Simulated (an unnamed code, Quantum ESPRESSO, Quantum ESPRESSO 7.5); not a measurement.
# Work-function anisotropy of Ir

Which face of Ir holds its electrons most tightly, and does packing explain the order?

Method: plane-wave DFT, PBE, GBRV ultrasoft pseudopotentials (geometry and cross-check by the unnamed code with PAW datasets; geometry under PBE), in Quantum ESPRESSO 7.5.

Experimental background.

For Ir (clean single-crystal faces), “Anisotropic work function of elemental crystals” (2019, arxiv:1902.07811) quotes earlier work: work function of (111) (clean (111) face) 5.78 eV; work function of (100) (clean (100) face, which reconstructs) 5.96 eV; work function of (110) (clean (110) face, which reconstructs) 5.42 eV.

**1. The structure**

The cell holds 5 atoms: 5 Ir. Its edges and angles: a = 2.715 Å, b = 2.715 Å, c = 24.868 Å, α = 90.0°, β = 90.0°, γ = 60.0°. It derives from Ir. Vacuum lies along c.

**2. Geometry from the unnamed code of (111)**

A relaxation in the unnamed code fixes the structure of this slab for the runs on it.

input.yaml

```yaml
crystal:
  lattice:
    - [2.7152900398, 0.0, 0.0]
    - [1.3576450199, 2.3515101531, 0.0]
    - [0.0, 0.0, 24.8681001348]
  atoms:
    - { symbol: Ir, position: [0.6666666667, 0.6666666667, 0.3216972731] }
    - { symbol: Ir, position: [0.0, 0.0, 0.4108486365] }
    - { symbol: Ir, position: [0.3333333333, 0.3333333333, 0.5] }
    - { symbol: Ir, position: [0.6666666667, 0.6666666667, 0.5891513635] }
    - { symbol: Ir, position: [0.0, 0.0, 0.6783027269] }
kpoints:
  mp_grid: { grid: [12, 12, 1] }
hamiltonian:
  xc: pbe
scf:
  occupations: { method: fermi_dirac, width: 0.1 }
  convergence: { dr2_threshold: 1.0e-08 }
efield:
  axis: 3
  dipole_correction: true
  ramp_position: 0.97
  ramp_width: 0.04
relax:
  f_tol: 0.01
  constraints: [{ sites: [2] }]
output:
  write_potential: true
  write_density: true
  volumetric_format: npy
```

Started as:

```console
dft run input.yaml --threads 4 --pin off --max-ram 8192MiB --backend cpu --events-out ev --progress --plain --runs-dir out
```

Numbers of over 12 decimals in the logs are rounded to 6 here.

Log:

```text
Engine: dft, aarch64-unknown-linux-gnu
Pseudopotentials: kind: paw
Pseudopotential: Ir, paw, valence charge 17, recommended cutoff 420 eV (normal), Ir.paw
Functional definition: PBE
  parameter kappa = 0.804
  parameter beta = 0.066725
  exchange = pbe_x(kappa = kappa, mu = beta*pi^2/3)
  correlation = pbe_c(beta = beta)
Crystal: 5 atoms, lattice volume = 158.784 Å³
Basis set: ecut = 420 eV, 3125 PW (Γ), exchange–correlation on 40×40×360 points (8 copies of the dense FFT grid, shifted against one another)
Bands: 51, of which v1, the nominal top of the filled ones, is band 43 counted from 1 (42 counted from 0)
Symmetry: 6 space group operations
k-points: 19 of 144 (time reversal used)
Non-local potential: Ir, projectors of the file, l = 0: 3, l = 1: 2, l = 2: 2, l = 3: 1
PAW form: soft (Blöchl's): semilocal exchange-correlation on the pseudo side does not see the compensation charge
PAW one-centre angular grid: Ir, 590 points (default); XC on 64 Gauss nodes
Initial density: superposition of atomic densities (neutral atoms: chi_scale 0, normalization atom), corrected by the library's trained network
Initial wavefunctions: pseudopotential atomic-orbital guess
Functional: x = pbe(κ = 0.804, μ = 0.219515), c = pbe(β = 0.066725)
SCF iter   1: F=—  HF=-59674.840304 eV  |F-HF|=—  |Δ(HF+E_count)|=         —  Δρ=8.79e-3  dr2=1.38e0  ethr=1.77e-3  p=-0.000 e·Å  D=-3.48e-4 V/Å  ΔV_dip=0.01 eV  dr2_dipole=3.05e-4  V_vac-E_F(+/−)=5.21/5.20 eV  ⟨swp⟩=8.1  Hψ=4360  notcnv=0  defer=4
efield: sawtooth ramp at fractional position 0.9700 (set: `efield.ramp_position`, or a place that a band, a saddle search or an elastic batch's reference lends), width 0.0400; the density the first Hamiltonian is built on has a dipole p = -0.000 e·Å; the dipole correction subtracts the counter field D = -3.48e-4 V/Å, which shifts the + side's vacuum level by +0.01 eV against the − side's; the planar-averaged density in the ramp window peaks in size at 4.2e-5 e/Å³
preconditioner: auto → LDOS  [metal: Δε(μ)=0.009 eV  Ē_g=6.310 eV  σ=0.100 eV  W_gap=0.02  n_scr=18 (ndim 8)  ℏωp=19.8 eV  f_vac=0.501  D(μ)=5.38/eV (n_scr^D=18)  β→1.0]
SCF iter   2: F=—  HF=-59674.824345 eV  |F-HF|=—  |Δ(HF+E_count)|=   1.60e-2  Δρ=3.40e-3  dr2=6.76e-2  ethr=1.62e-3  p=0.000 e·Å  D=5.13e-5 V/Å  ΔV_dip=-0.00 eV  dr2_dipole=1.12e-5  V_vac-E_F(+/−)=5.47/5.47 eV  ⟨swp⟩=1.5  Hψ=1130  notcnv=0  defer=8
SCF iter   3: F=—  HF=-59674.820576 eV  |F-HF|=—  |Δ(HF+E_count)|=   3.77e-3  Δρ=1.12e-3  dr2=6.49e-3  ethr=7.95e-5  p=-0.000 e·Å  D=-3.54e-5 V/Å  ΔV_dip=0.00 eV  dr2_dipole=7.47e-8  V_vac-E_F(+/−)=5.51/5.51 eV  ⟨swp⟩=1.8  Hψ=1231  notcnv=0  defer=9
SCF iter   4: F=—  HF=-59674.820117 eV  |F-HF|=—  |Δ(HF+E_count)|=   4.59e-4  Δρ=1.53e-4  dr2=2.38e-4  ethr=7.63e-6  p=-0.000 e·Å  D=-1.38e-5 V/Å  ΔV_dip=0.00 eV  dr2_dipole=1.02e-6  V_vac-E_F(+/−)=5.51/5.51 eV  ⟨swp⟩=1.8  Hψ=1290  notcnv=0  defer=9
SCF iter   5: F=—  HF=-59674.820121 eV  |F-HF|=—  |Δ(HF+E_count)|=   4.49e-6  Δρ=4.55e-5  dr2=4.17e-6  ethr=2.80e-7  p=-0.000 e·Å  D=-4.59e-6 V/Å  ΔV_dip=0.00 eV  dr2_dipole=2.85e-8  V_vac-E_F(+/−)=5.52/5.52 eV  ⟨swp⟩=2.4  Hψ=1580  notcnv=0  defer=9
SCF iter   6: F=—  HF=-59674.820113 eV  |F-HF|=—  |Δ(HF+E_count)|=   7.74e-6  Δρ=1.76e-5  dr2=1.35e-6  ethr=4.91e-9  p=-0.000 e·Å  D=-5.12e-6 V/Å  ΔV_dip=0.00 eV  dr2_dipole=1.28e-8  V_vac-E_F(+/−)=5.52/5.52 eV  ⟨swp⟩=3.2  Hψ=2153  notcnv=0  defer=9
SCF iter   7: F=—  HF=-59674.820114 eV  |F-HF|=—  |Δ(HF+E_count)|=   2.94e-7  Δρ=7.78e-6  dr2=1.74e-7  ethr=1.59e-9  p=-0.000 e·Å  D=-2.59e-6 V/Å  ΔV_dip=0.00 eV  dr2_dipole=3.57e-9  V_vac-E_F(+/−)=5.52/5.52 eV  ⟨swp⟩=2.2  Hψ=1416  notcnv=0  defer=9
SCF iter   8: F=-59674.820114 eV  HF=-59674.820114 eV  |F-HF|=4.75e-8  |Δ(HF+E_count)|=   2.94e-8  Δρ=1.97e-6  dr2=8.50e-9  ethr=1.18e-11  p=-0.000 e·Å  D=-1.05e-6 V/Å  ΔV_dip=0.00 eV  dr2_dipole=1.62e-11  V_vac-E_F(+/−)=5.53/5.53 eV  ⟨swp⟩=9.2  Hψ=7989  notcnv=0
SCF 1 converged in 8 iterations: F = -59674.820114 eV  dr2 = 8.50e-9
  greatest PAW one-centre occupation: 1.000 electrons in one spin orbital (limit 2), on the Ir atom at site 2 (counted from 0), in its partial waves of l = 0
relax step   1: F+E_penalty+E_count = -59674.82011361 eV  Δ(F+E_penalty+E_count) = +0.000e0 eV  max|allowed force component| = 3.399e-1 eV/Å  Δτ_max = 0.0000 Å  (8 SCF iters, accepted)
Initial density: handed on by an earlier stage of this run
Initial wavefunctions: those handed on with the density
iter 1 solved again at ethr=1.58e-5 eV; its pass at ethr=3.10e-3 eV (dr2=1.34e-2 eV) is discarded
SCF iter   1: F=—  HF=-59674.817745 eV  |F-HF|=—  |Δ(HF+E_count)|=         —  Δρ=3.38e-3  dr2=1.39e-2  ethr=1.58e-5  p=-0.000 e·Å  D=-1.90e-6 V/Å  ΔV_dip=0.00 eV  dr2_dipole=3.69e-9  V_vac-E_F(+/−)=5.52/5.52 eV  ⟨swp⟩=2.5  Hψ=3605  notcnv=0  defer=9
efield: sawtooth ramp at fractional position 0.9700 (set: `efield.ramp_position`, or a place that a band, a saddle search or an elastic batch's reference lends), width 0.0400; the density the first Hamiltonian is built on has a dipole p = -0.000 e·Å; the dipole correction subtracts the counter field D = -1.90e-6 V/Å, which shifts the + side's vacuum level by +0.00 eV against the − side's; the planar-averaged density in the ramp window peaks in size at 3.3e-6 e/Å³
preconditioner: auto → LDOS  [metal: Δε(μ)=0.019 eV  Ē_g=6.290 eV  σ=0.100 eV  W_gap=0.05  n_scr=18 (ndim 8)  ℏωp=19.8 eV  f_vac=0.500  D(μ)=5.22/eV (n_scr^D=18)  β→1.0]
SCF iter   2: F=—  HF=-59674.817992 eV  |F-HF|=—  |Δ(HF+E_count)|=   2.47e-4  Δρ=1.19e-3  dr2=6.56e-3  ethr=1.58e-5  p=0.000 e·Å  D=1.32e-4 V/Å  ΔV_dip=-0.00 eV  dr2_dipole=2.24e-4  V_vac-E_F(+/−)=5.51/5.51 eV  ⟨swp⟩=2.0  Hψ=1411  notcnv=0  defer=9
SCF iter   3: F=—  HF=-59674.817144 eV  |F-HF|=—  |Δ(HF+E_count)|=   8.48e-4  Δρ=5.38e-4  dr2=1.51e-3  ethr=7.71e-6  p=0.000 e·Å  D=6.38e-5 V/Å  ΔV_dip=-0.00 eV  dr2_dipole=3.77e-5  V_vac-E_F(+/−)=5.53/5.53 eV  ⟨swp⟩=2.2  Hψ=1508  notcnv=0  defer=9
SCF iter   4: F=—  HF=-59674.816838 eV  |F-HF|=—  |Δ(HF+E_count)|=   3.05e-4  Δρ=1.17e-4  dr2=3.09e-5  ethr=1.78e-6  p=0.000 e·Å  D=4.44e-5 V/Å  ΔV_dip=-0.00 eV  dr2_dipole=1.12e-5  V_vac-E_F(+/−)=5.52/5.52 eV  ⟨swp⟩=3.1  Hψ=1658  notcnv=0  defer=9
SCF iter   5: F=—  HF=-59674.816857 eV  |F-HF|=—  |Δ(HF+E_count)|=   1.81e-5  Δρ=2.08e-5  dr2=1.48e-6  ethr=3.63e-8  p=0.000 e·Å  D=5.83e-6 V/Å  ΔV_dip=-0.00 eV  dr2_dipole=3.97e-7  V_vac-E_F(+/−)=5.52/5.52 eV  ⟨swp⟩=2.4  Hψ=1666  notcnv=0  defer=9
SCF iter   6: F=—  HF=-59674.816852 eV  |F-HF|=—  |Δ(HF+E_count)|=   4.21e-6  Δρ=6.52e-6  dr2=1.30e-7  ethr=1.74e-9  p=0.000 e·Å  D=7.36e-6 V/Å  ΔV_dip=-0.00 eV  dr2_dipole=9.09e-11  V_vac-E_F(+/−)=5.52/5.52 eV  ⟨swp⟩=2.1  Hψ=1517  notcnv=0  defer=9
SCF iter   7: F=—  HF=-59674.816852 eV  |F-HF|=—  |Δ(HF+E_count)|=   2.88e-8  Δρ=2.89e-6  dr2=4.35e-8  ethr=1.52e-10  p=0.000 e·Å  D=3.65e-7 V/Å  ΔV_dip=-0.00 eV  dr2_dipole=2.23e-9  V_vac-E_F(+/−)=5.52/5.52 eV  ⟨swp⟩=3.1  Hψ=1925  notcnv=0  defer=9
SCF iter   8: F=-59674.816852 eV  HF=-59674.816852 eV  |F-HF|=1.95e-9  |Δ(HF+E_count)|=   8.00e-9  Δρ=1.24e-6  dr2=8.61e-9  ethr=1.18e-11  p=0.000 e·Å  D=4.01e-8 V/Å  ΔV_dip=-0.00 eV  dr2_dipole=4.20e-10  V_vac-E_F(+/−)=5.52/5.52 eV  ⟨swp⟩=8.7  Hψ=7320  notcnv=0
SCF 2 converged in 8 iterations: F = -59674.816852 eV  dr2 = 8.61e-9
  greatest PAW one-centre occupation: 1.000 electrons in one spin orbital (limit 2), on the Ir atom at site 3 (counted from 0), in its partial waves of l = 0
relax step   2: F+E_penalty+E_count = -59674.81685244 eV  Δ(F+E_penalty+E_count) = +3.261e-3 eV  max|allowed force component| = 3.842e-1 eV/Å  Δτ_max = 0.0489 Å  (8 SCF iters, rejected (line search))
SCF iter   1: F=—  HF=-59674.826666 eV  |F-HF|=—  |Δ(HF+E_count)|=         —  Δρ=2.02e-3  dr2=3.04e-3  ethr=6.47e-5  p=0.000 e·Å  D=8.59e-7 V/Å  ΔV_dip=-0.00 eV  dr2_dipole=5.50e-9  V_vac-E_F(+/−)=5.53/5.53 eV  ⟨swp⟩=3.6  Hψ=2278  notcnv=0  defer=9
efield: sawtooth ramp at fractional position 0.9700 (set: `efield.ramp_position`, or a place that a band, a saddle search or an elastic batch's reference lends), width 0.0400; the density the first Hamiltonian is built on has a dipole p = 0.000 e·Å; the dipole correction subtracts the counter field D = 8.59e-7 V/Å, which shifts the + side's vacuum level by -0.00 eV against the − side's; the planar-averaged density in the ramp window peaks in size at 2.1e-6 e/Å³
preconditioner: auto → LDOS  [metal: Δε(μ)=0.024 eV  Ē_g=6.312 eV  σ=0.100 eV  W_gap=0.06  n_scr=18 (ndim 8)  ℏωp=19.8 eV  f_vac=0.501  D(μ)=5.23/eV (n_scr^D=18)  β→1.0]
SCF iter   2: F=—  HF=-59674.826686 eV  |F-HF|=—  |Δ(HF+E_count)|=   1.98e-5  Δρ=5.41e-4  dr2=1.37e-3  ethr=3.57e-6  p=-0.000 e·Å  D=-7.93e-5 V/Å  ΔV_dip=0.00 eV  dr2_dipole=8.42e-5  V_vac-E_F(+/−)=5.53/5.53 eV  ⟨swp⟩=2.8  Hψ=1966  notcnv=0  defer=9
SCF iter   3: F=—  HF=-59674.826578 eV  |F-HF|=—  |Δ(HF+E_count)|=   1.08e-4  Δρ=3.06e-4  dr2=5.30e-4  ethr=1.61e-6  p=-0.000 e·Å  D=-4.03e-5 V/Å  ΔV_dip=0.00 eV  dr2_dipole=8.04e-6  V_vac-E_F(+/−)=5.52/5.52 eV  ⟨swp⟩=2.5  Hψ=1688  notcnv=0  defer=9
SCF iter   4: F=—  HF=-59674.826475 eV  |F-HF|=—  |Δ(HF+E_count)|=   1.03e-4  Δρ=4.51e-5  dr2=5.69e-6  ethr=6.24e-7  p=-0.000 e·Å  D=-1.95e-5 V/Å  ΔV_dip=0.00 eV  dr2_dipole=1.66e-6  V_vac-E_F(+/−)=5.52/5.52 eV  ⟨swp⟩=2.2  Hψ=1438  notcnv=0  defer=9
SCF iter   5: F=—  HF=-59674.826461 eV  |F-HF|=—  |Δ(HF+E_count)|=   1.35e-5  Δρ=1.25e-5  dr2=6.56e-7  ethr=6.69e-9  p=-0.000 e·Å  D=-7.33e-6 V/Å  ΔV_dip=0.00 eV  dr2_dipole=8.08e-8  V_vac-E_F(+/−)=5.52/5.52 eV  ⟨swp⟩=2.7  Hψ=1640  notcnv=0  defer=9
SCF iter   6: F=—  HF=-59674.826461 eV  |F-HF|=—  |Δ(HF+E_count)|=   1.24e-7  Δρ=3.49e-6  dr2=2.94e-8  ethr=7.72e-10  p=-0.000 e·Å  D=-3.20e-6 V/Å  ΔV_dip=0.00 eV  dr2_dipole=3.58e-9  V_vac-E_F(+/−)=5.52/5.52 eV  ⟨swp⟩=2.6  Hψ=1678  notcnv=0  defer=9
SCF iter   7: F=-59674.826462 eV  HF=-59674.826461 eV  |F-HF|=8.43e-9  |Δ(HF+E_count)|=   4.01e-8  Δρ=1.34e-6  dr2=5.03e-9  ethr=1.18e-11  p=-0.000 e·Å  D=-1.76e-6 V/Å  ΔV_dip=0.00 eV  dr2_dipole=7.09e-12  V_vac-E_F(+/−)=5.52/5.52 eV  ⟨swp⟩=11.1  Hψ=7476  notcnv=0
SCF 3 converged in 7 iterations: F = -59674.826462 eV  dr2 = 5.03e-9
relax step   3: F+E_penalty+E_count = -59674.82646150 eV  Δ(F+E_penalty+E_count) = -6.348e-3 eV  max|allowed force component| = 8.351e-3 eV/Å  Δτ_max = 0.0199 Å  (7 SCF iters, accepted)
NSCF: frozen V_eff on 19 k-points
the search or the solves at the SCF's close seem to have found levels that the self-consistency loop had missed (the run counts 1). By its estimate they hold under 1e-12 electrons; where the run keeps them, the occupations were computed again with them
WARN: The output density's exchange-correlation potential varies sharply where the density is thin. Do not read a vacuum level from v_tot or v_xc, or from such a field of the output density. On a cell that repeats whose density bears no net charge and no dipole along the vacuum's axis use v_es (v_loc + v_h of the components); under efield.dipole_correction with no amplitude use v_es + v_field, which holds any externa [...]
SCF converged after 7 iterations
Free energy (F): -59674.826462 eV
Harris-Foulkes:  -59674.826461 eV  (|F-HF|=8.43e-9)
Internal energy: -59674.652134 eV  (E = F + TS)
E sigma→0 (E₀):  -59674.739298 eV
Entropy (-TS):   -0.174327 eV (-34.865 meV/atom)
Fermi energy:    8.393830 eV
Dipole field:    D = -0.000006 V/Å  (p = -0.000005 e·Å, saw-weighted, corrected)
Work function:   Φ+ = 5.5235 eV   Φ− = 5.5233 eV
Levels:          The Fermi level and band energies are counted from a zero that moves with the ramp; work functions are not
--- Per-component energies (eV) ---
  E_band       = -1865.665978
  E_kinetic    = 3109.312847
  E_local      = -137953.844553  (includes V_loc(G=0)·N_el)
  E_nonlocal   = 364.193768
  E_hartree    = 67635.042030
  E_xc         = -1336.669677
  E_vxc        = -1496.099783  (∫ρ·V_xc dr)
  E_paw        = -46116.955035  (= ΣΔE_a)
  E_vpaw       = -1159.329736  (= ΣTr[D̂ρ^β])
  E_aug_tail   = 0.000274  (compensation charges beyond the density's cutoff)
  E_efield     = 0.000000  (sawtooth field / dipole correction)
  E_vefield    = 0.000122  (∫n·V_field dr)
  E_ewald      = 54624.268212
  E_smearing   = -0.174327  (= −TS)
  E_closure    = -0.000000  (closes the sum)
  Σ components = -59674.826462   (vs F -59674.826462, Δ=0.00e0)
--- Forces (eV/Å), atoms counted from 1 ---
  atom   1  Ir    -0.00000000    -0.00000000    -0.00835136
  atom   2  Ir    -0.00000000    -0.00000000     0.00221607
  atom   3  Ir     0.00000000     0.00000000    -0.00002611
  atom   4  Ir     0.00000000     0.00000000    -0.00219038
  atom   5  Ir     0.00000000     0.00000000     0.00834239
  max |Σ_I F_I| component: 9.39e-6 eV/Å
--- Band table (eV; the first three rows and the last of 19) ---
  k-point 0: bands = [... 39 lower, 7.2457, 7.2457, 7.3592, 7.3592, 7.9246, 7.9250, 7.9250, 8.5133, ... 4 higher]
  k-point 1: bands = [... 39 lower, 6.9030, 6.9879, 7.2625, 7.3330, 7.4319, 7.6591, 7.9449, 8.4250, ... 4 higher]
  k-point 2: bands = [... 39 lower, 6.2712, 6.5795, 6.8510, 6.9780, 7.4220, 7.8343, 7.9735, 8.7829, ... 4 higher]
  k-point 18: bands = [... 39 lower, 7.2400, 8.4295, 8.4295, 8.8391, 8.9308, 8.9308, 13.8479, 13.8479, ... 4 higher]
--- Relaxed structure (3 steps of the walk, 2 accepted, 0 SCFs on fresh bases) ---
  F+E_penalty+E_count = -59674.82646150 eV   max|allowed force component| = 8.351e-3 eV/Å
  atoms:
    - { symbol: Ir, position: [0.666667, 0.666667, 0.321574] }
    - { symbol: Ir, position: [0, 0, 0.410047] }
    - { symbol: Ir, position: [0.333333, 0.333333, 0.5] }
    - { symbol: Ir, position: [0.666667, 0.666667, 0.589953] }
    - { symbol: Ir, position: [0, 0, 0.678426] }
```

It took 13 s on 4 threads of Arm Neoverse V1, shared host; peak memory 0.52 GiB; 49 s of CPU time.

Step by step:

```tsv
step	energy less that of the first step (eV)	largest force component (eV/Å)
1	0.0000	0.3399
2	0.0033	0.3842
3	-0.0063	0.0084
```

Relaxation step 2 was tried and not accepted.

The atoms that moved most (Å):

```tsv
atom	dx	dy	dz	length
Ir4	0.000	0.000	0.020	0.020
Ir2	0.000	0.000	-0.020	0.020
```

The relaxation lowers the energy by 1 meV an atom. Held were the atoms numbered 3; the forces quoted are those on the free ones.

Numbers from this step:

- free energy: -59674.8265 eV
- energy at zero smearing: -59674.7393 eV
- smearing term TS: 0.1743 eV
- Fermi energy: 8.394 eV
- symmetry operations: 6
- work function of the upper face: 5.523 eV
- work function of the lower face: 5.523 eV
- dipole along the normal: -5.07e-6 e·Å

(Part 1 of 6 ends here.)

[Logs are printed without paths, hosts, clocks, repeated set-up lines and the standing remarks that a program may print on its own settings, such as how far it seeks lower states.]

[Hosts, paths, dates, database ids (printed as entryN), source tags and the programs' standing remarks are cut or masked in the printed files.]

[Maps of the electrostatic potential energy from the unnamed code leave out the sawtooth potential of an applied field or a dipole correction, so their vacuum need not be flat; planar profiles and work functions include it.]
